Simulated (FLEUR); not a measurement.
# Magnetic state of FeI2 from several starts, part 2 of 2

Wanted: the moments of FeI2 and the energy of each order that was tried.

FLEUR MaX-R8.1; PBE with U = 4.5 eV on Fe d; all-electron FLAPW, Dirac cores, scalar-relativistic bands.

So far. Step 2 (Start 1: ferro +): After 28 cycles the largest moment stands at 3.72 μB.

The database entry behind the starting cell has ideal inner coordinates that were not refined, so it need not match the best structure at ambient conditions.

## 4. Order 3, typed as no spin polarisation

A spinless run shows what the cell costs with no moments; under a U that can hold a penalty on part-filled orbitals beside the lost exchange.

The k list default-1 (kpts.xml, not shown) is a Γ-centred 6×6×6 mesh.

inp.xml reads:

```
<?xml version="1.0" encoding="UTF-8" standalone="no"?>
<fleurInput fleurInputVersion="0.39">
   <comment>
      FeI2
   </comment>
   <calculationSetup>
      <cutoffs Kmax="3.6" Gmax="10.8" GmaxXC="10.8" numbands="0"/>
      <scfLoop itmax="120" minDistance="0.0001" maxIterBroyd="15" imix="Anderson" alpha="0.05" precondParam="0.0" spinf="2.0" sdNocoIR="T"/>
      <coreElectrons ctail="T" frcor="F" kcrel="0" coretail_lmax="0"/>
      <xcFunctional name="pbe" relativisticCorrections="F"/>
      <magnetism jspins="1"/>
      <soc l_soc="F" theta="0.0" phi="0.0" spav="F"/>
      <expertModes spex="0" secvar="F"/>
      <geometryOptimization l_f="F" forcealpha="1.0" forcemix="BFGS" epsdisp="0.00001" epsforce="0.00001"/>
      <ldaU l_linMix="F" mixParam="0.05" spinf="1.0"/>
   </calculationSetup>
   <cell>
      <bzIntegration valenceElectrons="50.0" mode="hist" fermiSmearingEnergy="0.00183747">
         <kPointListSelection listName="default-1"/>
         <xi:include xmlns:xi="http://www.w3.org/2001/XInclude" href="kpts.xml"> </xi:include>
      </bzIntegration>
      <xi:include xmlns:xi="http://www.w3.org/2001/XInclude" href="sym.xml"> </xi:include>
      <bulkLattice scale="1.0">
         <bravaisMatrix>
            <row-1>    7.6344935434028969     0.0000000000000000     0.0000000000000000</row-1>
            <row-2>   -3.8172467716920000     6.6116653536193546     0.0000000000000000</row-2>
            <row-3>    0.0000000000000000     0.0000000000000000    12.7556513410499992</row-3>
         </bravaisMatrix>
      </bulkLattice>
   </cell>
   <atomSpecies>
      <species name="Iron (Fe)" element="Fe" atomicNumber="26">
         <mtSphere radius="2.65" gridPoints="877" logIncrement="0.014"/>
         <atomicCutoffs lmax="10" lnonsphr="8"/>
         <electronConfig flipSpins="F">
            <coreConfig>(1s1/2) (2s1/2) (2p1/2) (2p3/2)</coreConfig>
            <valenceConfig>(3s1/2) (3p1/2) (3p3/2) (4s1/2) (3d3/2) (3d5/2)</valenceConfig>
            <stateOccupation state="(3d3/2)" spinUp="1.200000" spinDown="1.200000"/>
            <stateOccupation state="(3d5/2)" spinUp="1.800000" spinDown="1.800000"/>
         </electronConfig>
         <energyParameters s="4" p="4" d="3" f="4"/>
         <ldaU l="2" U="4.5" J="0.0" l_amf="F"/>
         <lo type="SCLO" l="0" n="3" eDeriv="0"/>
         <lo type="SCLO" l="1" n="3" eDeriv="0"/>
      </species>
      <species name="Iodine (I)" element="I" atomicNumber="53">
         <mtSphere radius="2.65" gridPoints="877" logIncrement="0.015"/>
         <atomicCutoffs lmax="10" lnonsphr="8"/>
         <electronConfig flipSpins="F">
            <coreConfig>(1s1/2) (2s1/2) (2p1/2) (2p3/2) (3s1/2) (3p1/2) (3p3/2) (4s1/2) (3d3/2) (3d5/2) (4p1/2) (4p3/2)</coreConfig>
            <valenceConfig>(5s1/2) (4d3/2) (4d5/2) (5p1/2) (5p3/2)</valenceConfig>
            <stateOccupation state="(5p1/2)" spinUp="0.833333" spinDown="0.833333"/>
            <stateOccupation state="(5p3/2)" spinUp="1.666667" spinDown="1.666667"/>
         </electronConfig>
         <energyParameters s="5" p="5" d="5" f="4"/>
         <lo type="SCLO" l="2" n="4" eDeriv="0"/>
      </species>
   </atomSpecies>
   <atomGroups>
      <atomGroup species="Iron (Fe)">
         <relPos label="                   1">.0000000000 .0000000000 .0000000000</relPos>
         <force calculate="T" relaxXYZ="TTT"/>
      </atomGroup>
      <atomGroup species="Iodine (I)">
         <relPos label="                   2">1.000/3.000 -1.000/3.000 1.000/4.000</relPos>
         <relPos label="                   3">-1.000/3.000 1.000/3.000 -1.000/4.000</relPos>
         <force calculate="T" relaxXYZ="TTT"/>
      </atomGroup>
   </atomGroups>
   <output dos="F" band="F" slice="F">
      <bandDOS minEnergy="-.5*Htr" maxEnergy="0.5*Htr" sigma="0.015" storeEVData="T"/>
      <plotting iplot="0" polar="F">
         <plot TwoD="T" vec1="  1.0  0.0  0.0" vec2="  0.0  1.0  0.0" vec3="  0.0  0.0  1.0" zero="  0.0  0.0  0.0" file="plot"/>
      </plotting>
      <moessbauerParams electricFieldGradient="F" isomerShift="F" coreHyperfine="F" valenceHyperfine="F"/>
   </output>
</fleurInput>
```

crystal.txt reads:

```
FeI2
&input film=F cartesian=F /
4.04000000001  0.00000000000  0.00000000000
-2.02000000000  3.49874263130  0.00000000000
0.00000000000  0.00000000000  6.75000000000
1.8897261246
1.0 1.0 1.0

3
26 0.00000000000  0.00000000000  0.00000000000
53 0.33333333333  0.66666666667  0.25000000000
53 0.66666666667  0.33333333333  0.75000000000

&kpt div1=6 div2=6 div3=6 gamma=T /
```

Run with:

```
$ OMP_NUM_THREADS=1 inpgen -f crystal.txt > inpgen.log  # inp.xml is then edited as shown
$ OMP_NUM_THREADS=1 mpirun -n 8 fleur_MPI > fleur.log
```

What it wrote:

```text
[banner, memory and clock lines left out]
Welcome to FLEUR        (www.flapw.de)
      MaX-Release 8.1          (www.max-centre.eu)

 ========== k-point set info ==========
 Selected k-point list: default-1
 k-point list type: mesh
 0 x 0 x 0
 Number of k points: 40

 [... set-up left out ...]
 no density matrix found ... skipping LDA+U
 Reset of history
 Iteration:     1   Distance:      29.17377268 me/bohr^3
 Iteration:     2   Distance:      20.43390254 me/bohr^3
 Iteration:     3   Distance:      19.65467687 me/bohr^3
 Iteration:     4   Distance:      19.85720349 me/bohr^3
[...]
<sumOfEigenvalues value="    -9414.5851798623">
               <coreElectrons value="-9368.1697048891"/>
               <valenceElectrons value="-46.4154749732"/>
            </sumOfEigenvalues>
         [... left out ...]
            <freeEnergy value="-15510.8175680785"/>
            <extrapolationTo0K value="-15510.8175680785"/>
         </totalEnergy>
         [... left out ...]
         <ldaUDensityMatrixConvergence>
            <distance spin="1" distance="0.000002"/>
         </ldaUDensityMatrixConvergence>
         <densityConvergence units="me/bohr^3">
            <chargeDensity spin="1" distance="0.0000196328"/>
         </densityConvergence>
      </iteration>
```

Elapsed: 22 s, on 8 MPI ranks of Intel Xeon 6975P-C (Granite Rapids), shared host; peak memory 0.53 GiB.

Read from the output:

```
free energy                                                       : -422070.8478 eV
program's band gap on this mesh (in a metal only a level spacing) : 2.177 eV
final state                                                       : non-magnetic (no spin polarisation)
```

It lies 1190 meV a seeded atom over the first start.

## 5. Ranking

Free energies are divided by the number of seeded atoms, so that cells of unlike size compare. Wavevectors q in the names are fractions of the primitive cell's reciprocal vectors.

Orders:

```tsv
start	final state	typed order kept	energy over the lowest (meV a seeded atom)	largest sphere moment (μB)	net moment (μB a primitive cell)	mesh matched	CPU time (s)
ferro +	ferromagnetic	yes	0	3.717	4	yes	237.3
no spin polarisation	non-magnetic	-	1190	0	0	yes	175.2
```

## 6. Outcome

```yaml
lower_run: with moments
largest_site_spin_moment: 3.72 μB
next_finished_state: non-magnetic, 1190 meV a seeded atom higher
spinless_run_over_the_lowest_under_a_u_no_clean_measure_of_the_moments: 1190 meV a seeded atom
```

What this shows: No opposed order could be compared. The parallel start holds moments up to 3.72 μB. 1 start gave no converged result and is missing from the ranking; a lower order may hide there. Under a U a spinless run can be left with part-filled orbitals, which the U penalises, or fall into a low-spin state, so its energy is no clean measure of what the moments gain. No antiferromagnetic order was obtained, so the session says nothing on how the moments order.

[Logs and program files are shortened in this print: banners, set-up blocks, solver, clock and traceback lines can be left out without a mark of their own.]

[Logs are printed without paths, hosts, clocks, repeated set-up lines and the standing remarks that a program may print on its own settings, such as how far it seeks lower states.]

[Hosts, paths, dates, database ids (printed as entryN), source tags and the programs' standing remarks are cut or masked in the printed files.]

[Where a cell is said to come from a database of computed structures, the database is the Materials Project.]
